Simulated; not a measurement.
## PbS (Galena, Fm-3m): modes against uniaxial strain along [110]

Wanted: the shifts of the zone-centre modes of PbS (Galena, Fm-3m) with strain.

Main program and level: unnamed code; DFT PBE, scalar-relativistic, plane waves, PAW; PAW set soft_1.

This is a report of a sequence of runs, with most program output left out.

The database entry behind the starting cell differs from later determinations by our own check (about 0.1 % short), so it need not match the best structure at ambient conditions.

## Step 1: The starting structure

It takes space group Fm-3m (No. 225, cubic). The conventional cell has a = 5.931 Å, b = 5.931 Å, c = 5.931 Å, α = 90.00°, β = 90.00°, γ = 90.00°. Nearest to S lie 6 Pb at 2.97 Å. Nearest to Pb lie 6 S at 2.97 Å. Farther neighbours and most contacts between anions are not listed.

Structure file:

```cif
data_structure
_symmetry_space_group_name_H-M 'Fm-3m'
_symmetry_Int_Tables_number 225
_cell_length_a 5.9315
_cell_length_b 5.9315
_cell_length_c 5.9315
_cell_angle_alpha 90.000
_cell_angle_beta 90.000
_cell_angle_gamma 90.000
_cell_volume 208.69
loop_
_atom_site_label
_atom_site_type_symbol
_atom_site_symmetry_multiplicity
_atom_site_Wyckoff_symbol
_atom_site_fract_x
_atom_site_fract_y
_atom_site_fract_z
_atom_site_occupancy
S1 S 4 b 0.50000 0.00000 0.00000 1
Pb1 Pb 4 a 0.00000 0.00000 0.00000 1
```

## Step 2: Relaxation

Harmonic phonons are second derivatives at a point where the forces vanish, and they are wanted at zero stress, so atoms and cell are relaxed first.

Contents of input.yaml:

```yaml
crystal:
  lattice:
    - [0.0, 2.96575, 2.96575]
    - [2.96575, 0.0, 2.96575]
    - [2.96575, 2.96575, 0.0]
  atoms:
    - { symbol: S, position: [0.5, 0.5, 0.5] }
    - { symbol: Pb, position: [0.0, 0.0, 0.0] }
kpoints:
  mp_grid: { grid: [10, 10, 10] }
hamiltonian:
  xc: pbe
  pseudopotentials: { kind: paw, paw: { folder: soft_1 } }
scf:
  occupations: { method: gaussian, width: 0.02 }
output:
  forces: true
  stress: true
  eigenvalues: true
  write_density: true
  write_potential: true
  elf: true
  volumetric_format: npy
relax:
  adjacent_minimum: "off"
  f_tol: 0.005
  max_steps: 80
  cell: { stress_tol: 0.05 }
```

Run with:

```sh
> dft run input.yaml --threads 4 --pin off --max-ram 10240MiB --backend cpu --events-out ev --progress --plain --runs-dir out
```

Run time: 7.2 s. Hardware: 4 threads of Intel Xeon at 2.50GHz (Skylake/Cascade Lake), shared host; peak memory 0.39 GiB; 22 s of CPU time.

Step by step:

```csv
step,energy less that of the first step (eV),largest force component (eV/Å),pressure (GPa),volume (Å³)
1,0.0000,0.0000,2.24,52.17
2,-0.0093,0.0000,-1.10,55.45
3,-0.0137,0.0000,-0.07,54.32
4,-0.0137,0.0000,0.00,54.25
5*,-0.0140,0.0000,0.00,54.25
```

Relaxation steps marked * repeat the geometry before them on a plane-wave basis chosen anew for their cell, so energy and pressure can jump there.

The run keeps the 48 symmetry operations that it works with, so distortions that break them were not tested.

```csv
"conventional cell, symmetrised",before,after,change
a (Å),5.931,6.009,+1.3 %
b (Å),5.931,6.009,+1.3 %
c (Å),5.931,6.009,+1.3 %
volume (Å³/atom),26.09,27.12,+4.0 %
```

The relaxed structure:

```xyz
2
Lattice="0.0000 3.0046 3.0046 3.0046 0.0000 3.0046 3.0046 3.0046 0.0000" Properties=species:S:1:pos:R:3 pbc="T T T"
S     3.0046    3.0046    3.0046
Pb    0.0000    0.0000    0.0000
```

Numbers from this step:

```
pressure          : -0.002191 GPa
gap on the k-mesh : 0.5006 eV
volume per atom   : 27.12 Å³
```

Valence density in the ac plane of the conventional cell at fractional y = 0.000, with atoms of S and Pb within 0.2 Å of it. It is the smooth field of the valence electrons, not physical close to the nuclei.

Ten steps, logarithmic in the rise over the least value, from '0' (0.0 e/Å³) to '9' (7.5 e/Å³), each cell a mean:
```
98632355455422579
87421245554321367
54210124443210235
22100012222100012
22100012221000122
43210124543201234
55421247876312345
45532368997422455
35532369998522454
55432358987422455
54321235664211245
33200023332100123
22100012221000012
33100023332100123
65311234554211246
88532345555322478
98632355345422589
```
Columns run along a (6.0 Å), rows up along c (6.0 Å), edges of the conventional cell, whose origin can differ from the input's. Atoms in or near the plane, at fractional coordinates: S at (0.50, 0.00), S at (0.00, 0.50), Pb at (0.00, 0.00), Pb at (0.50, 0.50).

Electrostatic potential energy in the ac plane of the conventional cell at fractional y = 0.000, with atoms of S and Pb within 0.2 Å of it. With pseudopotentials it is smooth inside the atoms' cores, unlike the true potential.

Values in eV, 9 rows by 16 columns, each cell a mean:
```
-32 -32 -14   5   9   6 -12 -28 -29 -22   0   9   8  -3 -27 -32
 -6  -1   6   9  11  11   9   5   4   7  10  11  10   8   3  -5
  7   9  10  11  11   9   6   3   2   5   8  10  11  11  10   8
-24 -14   4  10   8   0 -20 -30 -31 -27  -8   6  10   8  -5 -22
-26 -31  -5   8   7  -8 -32 -30 -28 -33 -21   3   9   4 -22 -30
-15  -5   7  10   9   3 -12 -24 -26 -19  -2   7  10   9   1 -12
  8   9  10  11  11  10   8   7   6   8   9  11  11  11   9   8
-17  -9   2   8  11  10   6  -2  -4   3   9  11  10   6  -4 -14
-30 -33 -19   3   9   5 -18 -31 -28 -28  -3   8   7  -6 -31 -31
```
Columns run along a (6.0 Å; values clipped at the 3rd and 97th percentile), rows up along c (6.0 Å), edges of the conventional cell, whose origin can differ from the input's. Atoms in or near the plane, at fractional coordinates: S at (0.50, 0.00), S at (0.00, 0.50), Pb at (0.00, 0.00), Pb at (0.50, 0.50).

ELF in the ac plane of the conventional cell at fractional y = 0.000, with atoms of S and Pb within 0.2 Å of it. It is the smooth field of the valence electrons, not physical close to the nuclei.

Values, 9 rows by 16 columns, each cell a mean:
```
0.17 0.32 0.41 0.25 0.34 0.73 0.80 0.54 0.45 0.73 0.81 0.53 0.22 0.35 0.39 0.21
0.35 0.32 0.23 0.12 0.15 0.39 0.59 0.68 0.69 0.64 0.49 0.23 0.10 0.18 0.29 0.34
0.54 0.49 0.36 0.17 0.08 0.14 0.23 0.29 0.30 0.26 0.19 0.10 0.10 0.26 0.44 0.53
0.64 0.78 0.78 0.48 0.20 0.32 0.42 0.31 0.27 0.37 0.39 0.23 0.30 0.68 0.82 0.71
0.12 0.57 0.83 0.57 0.25 0.38 0.34 0.07 0.03 0.21 0.42 0.28 0.38 0.77 0.76 0.26
0.77 0.81 0.73 0.41 0.17 0.28 0.40 0.37 0.36 0.41 0.35 0.19 0.26 0.61 0.79 0.79
0.40 0.35 0.24 0.11 0.07 0.13 0.23 0.29 0.30 0.27 0.18 0.09 0.08 0.18 0.31 0.38
0.38 0.37 0.29 0.16 0.20 0.51 0.72 0.78 0.78 0.76 0.63 0.33 0.14 0.23 0.35 0.38
0.08 0.25 0.42 0.27 0.36 0.76 0.79 0.39 0.25 0.63 0.82 0.56 0.24 0.37 0.37 0.12
```
Columns run along a (6.0 Å), rows up along c (6.0 Å), edges of the conventional cell, whose origin can differ from the input's. Atoms in or near the plane, at fractional coordinates: S at (0.50, 0.00), S at (0.00, 0.50), Pb at (0.00, 0.00), Pb at (0.50, 0.50).

In this step the volume went from 26.09 to 27.12 Å³/atom.

## Step 3: Tight relaxation

A first tight relaxation and response on 12×12×12 k points, not shown, drew a warning on the mesh, so the tight relaxation is repeated on 16×16×16 points.

Contents of input.yaml:

```yaml
crystal:
  lattice:
    - [0.0, 3.0045684586, 3.0045684586]
    - [3.0045684586, 0.0, 3.0045684586]
    - [3.0045684586, 3.0045684586, 0.0]
  atoms:
    - { symbol: S, position: [0.5, 0.5, 0.5] }
    - { symbol: Pb, position: [0.0, 0.0, 0.0] }
kpoints:
  mp_grid: { grid: [16, 16, 16] }
hamiltonian:
  xc: pbe
  pseudopotentials: { kind: paw, paw: { folder: soft_1 } }
scf:
  occupations: { method: fixed }
output:
  forces: true
  stress: true
  eigenvalues: true
relax:
  adjacent_minimum: "off"
  f_tol: 0.001
  max_steps: 60
  cell: { stress_tol: 0.01 }
```

Run time: 8.8 s. Hardware: 4 threads; peak memory 0.45 GiB.

Little changed from the start: no atom moved by 0.005 Å and no cell edge by 0.1 %.

This step gave:

```yaml
pressure: -8.43e-4 GPa
gap_on_the_k_mesh: 0.5005 eV
```

The forces vanish by symmetry and the pressure is -0.001 GPa, within the tolerances set. The cell now holds 27.12 Å³/atom.

## Step 4: Modes at rest

The modes at rest are the reference of the series, and the response to a field gives the dielectric tensor and the Born charges.

input.yaml, the sections that differ from step 3:

```yaml
output:
  eigenvalues: true
phonons:
  method: dfpt
  dielectric: true
  rigid_motions: translations
# crystal, kpoints, hamiltonian, scf: as in step 3
# relax: removed
```

Run time: 2.5 min. Hardware: 4 threads; peak memory 1.5 GiB; 8.6 min of CPU time.

This step gave:

```yaml
sum_rule_residual_before_enforcement: 6.18e-5 eV/Å²
miss_of_the_charge_sum_rule: 0.004473 e
estimated_error_of_the_dielectric_tensor: 0.06815
estimated_error_of_the_born_charges: 0.02724 e
point_group: m-3m
highest_optical_mode_at_the_zone_centre_no_lo_to_term: 43.09 cm⁻¹
lowest_optical_zone_centre_mode: 43.09 cm⁻¹
mean_high_frequency_dielectric_constant: 15.76
largest_born_charge_third_of_the_trace: -4.398 e
mean_static_dielectric_constant: 356.1
top_of_the_zone_centre_spectrum_with_the_field: 204.8 cm⁻¹
```

Without the LO-TO term. Patterns of degenerate modes are one choice out of their space. Modes at Γ, with each element's share of the kinetic energy:

```csv
mode,frequency (cm⁻¹),symmetry,S %,Pb %
1,0.0,acoustic,13,87
2,0.0,acoustic,13,87
3,0.0,acoustic,13,87
4,43.1,T1u,87,13
5,43.1,T1u,87,13
6,43.1,T1u,87,13
```

Displacements in mode 4 (43.1 cm⁻¹), the largest set to 1:
```
S1   0.00  1.00  0.00
Pb2  0.00 -0.15  0.00
```

Optical modes at the zone centre, without and with the macroscopic field of the longitudinal modes; each column is sorted by frequency, so a row need not hold one and the same mode. Modes with and without the field, by row:

```csv
rank among optical modes,no field (cm⁻¹),"q along (1, 0, 0) (cm⁻¹)"
1,43.1,43.1
2,43.1,43.1
3,43.1,204.8
```

Born charge (rows field, columns displacement) (e), principal values of the symmetric part by kind of site:

```csv
atom,atoms with these values,low,middle,high,mean
S1,1,-4.40,-4.40,-4.40,-4.40
Pb2,1,4.40,4.40,4.40,4.40
```

In full for Pb2:

```
4.40 0.00 0.00
0.00 4.40 0.00
0.00 0.00 4.40
```

High-frequency dielectric tensor:

```
15.76  0.00  0.00
 0.00 15.76  0.00
 0.00  0.00 15.76
```

Static dielectric tensor (ions relaxed, fixed cell):

```
356.1   0.0   0.0
  0.0 356.1   0.0
  0.0   0.0 356.1
```

Transverse modes. Lines of the infrared spectrum (strongest = 100):

```csv
position (cm⁻¹),label,relative intensity
43,T1u,100
```

Before it was imposed, the acoustic sum rule was missed by 6.2e-5 eV/Å² and the charge sum rule by 0.0045 e. Small misses are needed for a sound result but don't prove that mesh and cutoff are converged. The lowest optical mode is real, 43.1 cm⁻¹.

## Step 5: Relaxation of a member: uniaxial strain of +4 % along [110]

The cell takes a uniaxial strain of +4 % along [110]. The strained length and the angles are held, while the rest of the cell and the atoms relax.

Contents of input.yaml:

```yaml
crystal:
  lattice:
    - [0.0837930316, 3.0409581654, 2.997882863]
    - [3.0409581654, 0.0837930316, 2.997882863]
    - [3.124751197, 3.124751197, 1.0e-10]
  atoms:
    - { symbol: S, position: [0.5, 0.5, 0.5] }
    - { symbol: Pb, position: [0.0, 0.0, 0.0] }
  conventional_axes: [[0, 0, 1], [1, -1, 0], [1, 1, -1]]
kpoints:
  mp_grid: { grid: [16, 16, 16] }
hamiltonian:
  xc: pbe
  pseudopotentials: { kind: paw, paw: { folder: soft_1 } }
scf:
  occupations: { method: gaussian, width: 0.02 }
output:
  forces: true
  stress: true
  eigenvalues: true
relax:
  adjacent_minimum: "off"
  f_tol: 0.001
  max_steps: 60
  cell: { stress_tol: 0.01, fix: [a, angles] }
```

Elapsed: 64 s, on 4 threads; peak memory 0.77 GiB; 4 min of CPU time.

The steps of the relaxation:

```csv
step,energy less that of the first step (eV),largest force component (eV/Å),pressure (GPa),volume (Å³)
1,0.0000,0.0000,-1.08,55.40
2,-0.0004,0.0000,-0.73,54.99
3,-0.0004,0.0000,-0.80,55.07
4,-0.0004,0.0000,-0.80,55.07
5*,-0.0004,0.0000,-0.80,55.07
```

Relaxation steps marked * repeat the geometry before them on a plane-wave basis chosen anew for their cell, so energy and pressure can jump there.

Forces are held to the 8 operations that the run works with; a distortion that breaks them can't arise in this run.

```csv
"conventional cell, symmetrised",before,after,change
a (Å),4.182,4.161,-0.5 %
b (Å),4.419,4.419,+0.0 %
c (Å),5.996,5.990,-0.1 %
volume (Å³/atom),27.70,27.54,-0.6 %
```

The relaxed structure:

```cif
data_structure
_symmetry_space_group_name_H-M 'P 1'
_symmetry_Int_Tables_number 1
_cell_length_a 4.2640
_cell_length_b 4.2640
_cell_length_c 4.4191
_cell_angle_alpha 58.789
_cell_angle_beta 58.789
_cell_angle_gamma 58.409
_cell_volume 55.07
loop_
_atom_site_label
_atom_site_type_symbol
_atom_site_fract_x
_atom_site_fract_y
_atom_site_fract_z
_atom_site_occupancy
S1 S 0.50000 0.50000 0.50000 1
Pb2 Pb 0.00000 0.00000 0.00000 1
```

Numbers from this step:

```yaml
pressure: -0.8038 GPa
gap_on_the_k_mesh: 0.2725 eV
volume_per_atom: 27.54 Å³
```

The forces vanish by symmetry.

## Step 6: Zone-centre modes of the member: uniaxial strain of +4 % along [110]

The zone-centre modes follow for uniaxial strain of +4 % along [110].

input.yaml, the sections that differ from step 5:

```yaml
crystal:
  lattice:
    - [0.0912250994, 3.0335260976, 2.9951560112]
    - [3.0335260976, 0.0912250994, 2.9951560112]
    - [3.124751197, 3.124751197, 0.0]
  atoms:
    - { symbol: S, position: [0.5, 0.5, 0.5] }
    - { symbol: Pb, position: [0.0, 0.0, 0.0] }
scf:
  occupations: { method: fixed }
output:
  eigenvalues: true
phonons:
  method: dfpt
# kpoints, hamiltonian: as in step 5
# relax: removed
```

The job ended after 2.8 min (4 threads; peak memory 2.2 GiB).

Numbers from this step:

```
sum-rule residual before enforcement                    : 1.36e-4 eV/Å²
point group                                             : mmm
highest optical mode at the zone centre (no LO-TO term) : 44.72 cm⁻¹
lowest optical zone-centre mode                         : -59.85 cm⁻¹
```

Without the LO-TO term. Patterns of degenerate modes are one choice out of their space. Modes at Γ, with each element's share of the kinetic energy (negative means imaginary):

```csv
mode,frequency (cm⁻¹),symmetry,S %,Pb %
1,-59.9,B2u,87,13
2,0.0,acoustic,13,87
3,0.0,acoustic,13,87
4,0.0,acoustic,13,87
5,42.6,B3u,87,13
6,44.7,B1u,87,13
```

Displacements in mode 1 (-59.9 cm⁻¹), the largest set to 1:
```
S1   1.00  1.00  0.00
Pb2 -0.15 -0.15  0.00
```

Displacements in mode 6 (44.7 cm⁻¹), the largest set to 1:
```
S1   0.00  0.00  1.00
Pb2  0.00  0.00 -0.15
```

Without the LO-TO term the lowest optical mode is imaginary, 59.9i cm⁻¹, so the energy falls along it, and the highest lies at 44.7 cm⁻¹.

Between step 4 and this run (strain 4 %) the value for the highest optical mode at the zone centre (no LO-TO term) moves from 43.1 cm⁻¹ to 44.7 cm⁻¹ (+4 %).

(Part 1 of 2 ends here.)

[Logs are printed without paths, hosts, clocks, repeated set-up lines and the standing remarks that a program may print on its own settings, such as how far it seeks lower states.]

[Hosts, paths, dates, database ids (printed as entryN), source tags and the programs' standing remarks are cut or masked in the printed files.]
